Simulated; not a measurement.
# V_F-Lu_Mg in MgF2 (P4_2/mnm), charge +3, part 2 of 2

Wanted: the geometry of V_F-Lu_Mg at charge +3 in MgF2 (P4_2/mnm), and the states that it brings. We take a cell of 72 host atoms with 1 site emptied and Lu put on another atom's site.

Plane-wave PAW DFT, PBEsol; relaxation and single points of a defect supercell at fixed charge in a uniform background.

So far: Starting point; Geometry, PBEsol.

### Step 3. Levels and charges at this geometry

Level of this step: plane-wave PAW DFT, PBEsol; single point of a charged defect supercell on the structure relaxed with PBEsol; PAW set soft_1.

The relaxed structure is kept and the sampling changed to a 2×2×2 shifted mesh. This run also reports how far each state near the gap is spread, and the spin density at the nuclei.

The sampling is now a 2×2×2 shifted mesh.

Contents of qp3_M1.point/input.yaml:

```yaml
crystal:
  checkpoint: "../qp3_M1.relax.run"
  host: checkpoint
total_charge: 3
basis:
  ecutwfc: 420
  xc_grid: 2
hamiltonian:
  xc: pbesol
  pseudopotentials: { kind: paw, paw: { folder: soft_1 }, xc_functional: pbe }
kpoints:
  mp_grid: { grid: [2, 2, 2], shift: [0.5, 0.5, 0.5] }
magnetization:
  spin_polarized: true
  initial_magnetization: 1
  spin_locking: { lock_magnetization: hard }
scf:
  occupations: { method: fermi_dirac, width: 0.01 }
  max_iter: 80
output:
  forces: true
  eigenvalues: true
  charged_corrections:
    epsilon: [2.03, 2.03, 2.06]
    static_epsilon: [5.73, 5.73, 4.84]
    defect_position: [0.325866, 0.674134, 0.5]
  eigenstates: { localisation: true }
  populations: true
  efg: {}
checkpoint:
  read: "../qp3_M1.relax.run"
  write: "../qp3_M1.point.run"
  compress: false
  write_wavefunctions: false
  write_every: 100000
```

Command:

```
> dft run input.yaml --threads 4 --pin off --max-ram 15073MiB --backend cpu --events-out ev --progress --plain --runs-dir out
```

Numbers of over 12 decimals in the logs are rounded to 6 here.

The log of the run:

```text
[...]
crystal.checkpoint: the structure is that of <dir>, a `relax` run, at its step 6: its result, under pbesol at a charge of 3 e; 71 atoms read, 0 with a starting moment; crystal.structure_sha256 for this input is
Lu: projections on atomic orbitals take those of the free atom [Kr 4d10] 4f14 5s2 5p6 5d1 6s2, of charge +0.00 (hamiltonian.pseudopotentials.projection_atoms); the dataset's partial waves leave at most 4.6e-5 of an orbital's norm unspanned inside its sphere
Lu: output.efg is read without spin–orbit coupling, which moves field gradients at and beside such atoms by some per cent and up to a factor of two; PAW files take it under magnetization.noncollinear and magnetization.spin_orbit
[...]
Crystal: 71 atoms, lattice volume = 791.292 Å³
Basis set: ecut = 420 eV, 15483 PW (Γ), exchange–correlation on 128×128×128 points (8 copies of the dense FFT grid, shifted against one another)
Bands: 362, of which v1, the nominal top of the filled ones, is band 291 counted from 1 (290 counted from 0)
Symmetry: 1 space group operations
[...]
k-points: 4 of 8 (time reversal used)
[...]
Stability of the state it starts from, as read at its close in the collinear treatment: not read negative (Ritz values of 1 − χ₀K, real part plus size of imaginary part, from 0.98 to 1.2, by its mixing steps under no symmetry); [...]
Starting moments: Σ|m| = 1 μB on 71 of 71 sites; this step starts from the density that it was given
[...]
iter 1 solved again at ethr=1.75e-7 eV; its pass at ethr=3.10e-3 eV (dr2=1.02e-3 eV) is discarded
[...]
SCF iter  11: F=-96344.176758 eV  HF=-96344.176758 eV  |F-HF|=1.75e-10  |Δ(HF+E_count)|=   1.31e-9  Δρ=4.83e-7 (↑3.10e-7 ↓4.83e-7)  dr2=2.65e-9  dr2_m=4.21e-10  M=1.000 μB ∫|m|=1.086 μB  ethr=1.74e-12  ⟨swp⟩=2.0  Hψ=5220  notcnv=0
SCF 1 converged in 11 iterations: F = -96344.176758 eV  dr2 = 2.65e-9
[...]
SCF converged after 11 iterations
[...]
Magnetization: 1.0000 μB (291.0000 up, 290.0000 down)
Absolute magnetization: 1.0868 μB (∫|ρ↑−ρ↓|, with the PAW one-centre terms)
[...]
Per-site moments (μB) at R_I (Å): [(-0.000356521, 0.818385), (-0.000357073, 0.817938), (0.036962, 0.821157), [... 68 left out ...]
Free energy (F): -96344.176758 eV
[...]
Internal energy: -96344.176664 eV  (E = F + TS)
E sigma→0 (E₀):  -96344.176711 eV
Entropy (-TS):   -0.000093 eV (-0.001 meV/atom)
Fermi energy:    2.411878 (↑ 5.550791, ↓ 2.385632) eV
[...]
--- Forces (eV/Å), atoms counted from 1 ---
  atom   1  Mg     0.00541754    -0.00164311    -0.00074510
  atom   2  Mg    -0.00045347     0.00071251    -0.00055472
  [... 19 atoms left out ...]
  atom  22  F      0.00012998     0.00036884     0.00256479
  [... 2 atoms left out ...]
  atom  25  Lu    -0.00243557     0.00214885    -0.00008254
  [... 1 atom left out ...]
  atom  27  F     -0.00347987     0.00031018     0.00171782
  atom  28  F      0.00691114    -0.00037274     0.00025852
  atom  29  F      0.00229505    -0.00180664    -0.00093816
  [... 2 atoms left out ...]
  atom  32  F      0.00110134    -0.00548686    -0.00034789
  atom  33  F     -0.00063808     0.00104044    -0.00306479
  atom  34  F      0.00083344     0.00301931    -0.00085711
  [... 26 atoms left out ...]
  atom  61  Mg     0.00039186    -0.00241968    -0.00458585
  [... 5 atoms left out ...]
  atom  67  Mg     0.00351041     0.00125789     0.00489150
  [... 4 atoms left out ...]
  max |Σ_I F_I| component: 1.30e-5 eV/Å
--- PAW observables at the nuclei: V_zz in 10²¹ V/m², potentials from the cell's mean, atoms counted from 1 ---
  [... 42 lines on atoms farther from the defect left out ...]
  atom  22  F  V_zz =    -5.198524   η = 0.4322   by run symmetry: allowed
            electrostatic potential = -735.778230 V   contact ρ = 3114.775620 e/Å³   contact ρ_s (e/Å³): all electrons +0.001528, valence +0.018043
  [... 4 lines on atoms farther from the defect left out ...]
  atom  25  Lu V_zz =   +27.354406   η = 0.9677   by run symmetry: allowed
[...]
atom  27  F  V_zz =    -3.794279   η = 0.4607   by run symmetry: allowed
[...]
atom  28  F  V_zz =    -3.827450   η = 0.4600   by run symmetry: allowed
[...]
atom  29  F  V_zz =    -4.282110   η = 0.2248   by run symmetry: allowed
[...]
atom  32  F  V_zz =    -3.796731   η = 0.4611   by run symmetry: allowed
[...]
atom  33  F  V_zz =    -5.198113   η = 0.4323   by run symmetry: allowed
[...]
atom  34  F  V_zz =    -3.823865   η = 0.4586   by run symmetry: allowed
[...]
atom  61  Mg V_zz =    +1.858874   η = 0.0884   by run symmetry: allowed
[...]
atom  67  Mg V_zz =    +1.858825   η = 0.0888   by run symmetry: allowed
[...]
F Makov-Payne    = n/a  (the rows are of the electrons' constant alone; dft place-levels tells what screens the charge)
[...]
--- Band table (eV; the first three rows and the last of 8) ---
[...]
[... further k-points left out ...]
--- Löwdin populations: 71 sites ---
  site symbol       q [e]    m [muB]
     0     Mg      8.3368    -0.0008
     1     Mg      8.3366    -0.0008
  [... 19 atoms left out ...]
    21      F      7.7601     0.0095
  [... 2 atoms left out ...]
    24     Lu     23.6801     0.0013
  [... 1 atom left out ...]
    26      F      7.5740     0.0028
    27      F      7.5753     0.0027
    28      F      7.5278     0.0012
  [... 2 atoms left out ...]
    31      F      7.5742     0.0027
    32      F      7.7601     0.0095
    33      F      7.5751     0.0027
  [... 26 atoms left out ...]
    60     Mg      8.3251    -0.0003
  [... 5 atoms left out ...]
    66     Mg      8.3251    -0.0003
  [... 4 atoms left out ...]
  spilling = 0.003913 (of n_electrons = 581.000000)
```

The job ended after 3.7 min (4 threads of Arm Neoverse V2, shared host; peak memory 5.5 GiB; 14 min of CPU time).

Under PBEsol at a 2×2×2 shifted mesh the largest force component on this structure is 0.01 eV/Å.

States next to the filling edge at the first k-point, on the run's own zero (eigenstates.tsv). The participation number counts the atoms that a state is spread over, of 71; bands count from 0.

```csv
spin,band,energy (eV),occupation,participation,largest share on,share
down,284,2.155,1.00,15.1,F35,0.14
down,285,2.183,1.00,15.6,F3,0.15
down,286,2.202,1.00,23.4,F62,0.09
down,287,2.246,1.00,25.0,F45,0.08
down,288,2.268,1.00,13.8,F40,0.17
down,289,2.308,1.00,20.4,F56,0.11
down,290,2.460,0.00,32.3,F40,0.06
down,291,8.737,0.00,11.6,Lu25,0.22
down,292,10.254,0.00,16.9,Lu25,0.22
down,293,10.422,0.00,5.4,Lu25,0.41
down,294,10.547,0.00,2.7,Lu25,0.59
up,285,2.094,1.00,24.3,F3,0.09
up,286,2.132,1.00,25.6,F62,0.09
up,287,2.158,1.00,23.6,F38,0.11
up,288,2.173,1.00,29.7,F45,0.07
up,289,2.209,1.00,27.0,F5,0.07
up,290,2.362,1.00,38.7,F38,0.04
up,291,8.735,0.00,11.6,Lu25,0.22
up,292,10.249,0.00,17.9,Lu25,0.21
up,293,10.419,0.00,5.2,Lu25,0.42
up,294,10.546,0.00,2.7,Lu25,0.59
up,295,10.578,0.00,2.9,Lu25,0.56
```

Under PBEsol at the first k-point of a 2×2×2 shifted mesh, the highest filled state is spin up, spread over 39 of 71 atoms, and the lowest empty one, 0.10 eV above it, is spin down, spread over 32 of 71 atoms.

Löwdin populations of the atoms near the centre, and their excess over far atoms of the same element, which can also hold differences between inequivalent host sites (the log counts sites from 0):

```csv
atom,distance from the centre (Å),electrons,excess
Lu25,1.26,23.680,-
F28,2.21,7.575,-0.174
F34,2.22,7.575,-0.174
F27,2.23,7.574,-0.175
F32,2.24,7.574,-0.175
Mg61,3.02,8.325,-0.012
Mg67,3.02,8.325,-0.012
F22,3.20,7.760,0.011
```

The largest moments in the atoms' spheres: F40 0.05, F38 0.05, F56 0.05, F5 0.05, F3 0.04, F58 0.04 μB.

Isotropic hyperfine couplings from the contact spin densities (Fermi contact term with core polarisation, no dipolar part), the largest:

```csv
atom,isotope,distance from the centre (Å),contact spin density (e/Å³),A (MHz)
F40,19F,7.05,0.0133,8.3
F38,19F,7.04,0.0126,7.8
F56,19F,6.54,0.0118,7.4
F5,19F,6.54,0.0113,7.0
F59,19F,4.53,0.00894,5.6
F3,19F,5.49,0.00891,5.6
F71,19F,4.53,0.00887,5.5
F18,19F,4.52,0.00860,5.4
F58,19F,5.49,0.00857,5.3
F6,19F,4.52,0.00852,5.3
```

From the caveats of place-levels on the PBEsol run of this state at a 2×2×2 shifted mesh, each cut to its opening words:

- charge +3 (1 μB): it parts from the run at its places by a charge that spreads by about 2.5 Å along one vector (1.6 Å or more is wide), by its potential at epsilon [2.03, 2.03, [...]
- charge +3 (1 μB): a band-filling correction moves a carrier to the host's band edge, which changes its energy by -1.219 eV
- charge +3 (1 μB): its alignment with the host at atomic sites is doubtful: the mean over the far sites moves by +0.1498 eV from their farther parts to their nearer, more than [...]
- charge +3 (1 μB): its displacements don't fall off away from the defect: farther atoms stand 0.063 Å off the host's places

### Step 4. What came out

```
charge                                                                 : +3
total moment                                                           : 1.00 μB, locked in the input
energy gained in the first finished relaxation of this state as set up : 3.24 eV, from the randomly displaced start
largest displacement from the ideal sites                              : 0.27 Å
atoms nearest to the centre                                            : Lu 1.26, F 2.21, F 2.22, F 2.23, F 2.24, Mg 3.02, Mg 3.02 Å
highest filled state at the first k-point                              : spin up, spread over 39 of 71 atoms
lowest empty state at the first k-point                                : 0.10 eV above it, spin down, spread over 32 of 71 atoms
largest moment in an atom's sphere                                     : 0.05 μB on F40; 2 others come within a tenth of that
```

**Reading.** At charge +3 the cell relaxes by 3.24 eV from its start (a figure that depends in part on that start) in its first finished relaxation; after the last one (PBEsol) atoms stand up to 0.27 Å from the ideal sites; at the first k-point the highest filled state is spread over 39 of 71 atoms and the lowest empty one lies 0.10 eV above it. place-levels (PBEsol) holds charge +3 at 1 μB, and puts (+3/+2) at 0.00 eV (with band filling) above the valence top, with a gap of 6.89 eV. The energy fell by 3.240 eV from the randomly displaced start; against the sites as typed, Mg67 ends farthest off, by 0.27 Å, once the mean shift is taken out. Against a neutral run at the same places, place-levels reads the difference in charge as wide (2.52 Å where it is widest against the cell, wide from 1.59 Å); the carrier so read can be that of either run. Under PBEsol at a 2×2×2 shifted mesh, the place-levels run that reads this state adds a band-filling term of -1.22 eV, which it does where it finds carriers beyond a band edge of the host. Under PBEsol the spin or a carrier reads as spread out; as far as it is, those hyperfine couplings shrink as the cell grows and aren't those of a centre alone. Keep in mind: PBEsol makes the gap too small and tends to spread out bound carriers; spin–orbit coupling, which can matter with heavy atoms, is left out.

[Logs are printed without paths, hosts, clocks, repeated set-up lines and the standing remarks that a program may print on its own settings, such as how far it seeks lower states.]

[Hosts, paths, dates, database ids (printed as entryN), source tags and the programs' standing remarks are cut or masked in the printed files.]

[A defect's name tells the site on which it was built; relaxed atoms can leave that site.]

[For some hosts the program warned that the k-mesh of the response run may be too coarse for force constants and the static dielectric constant; such warnings are not shown here.]
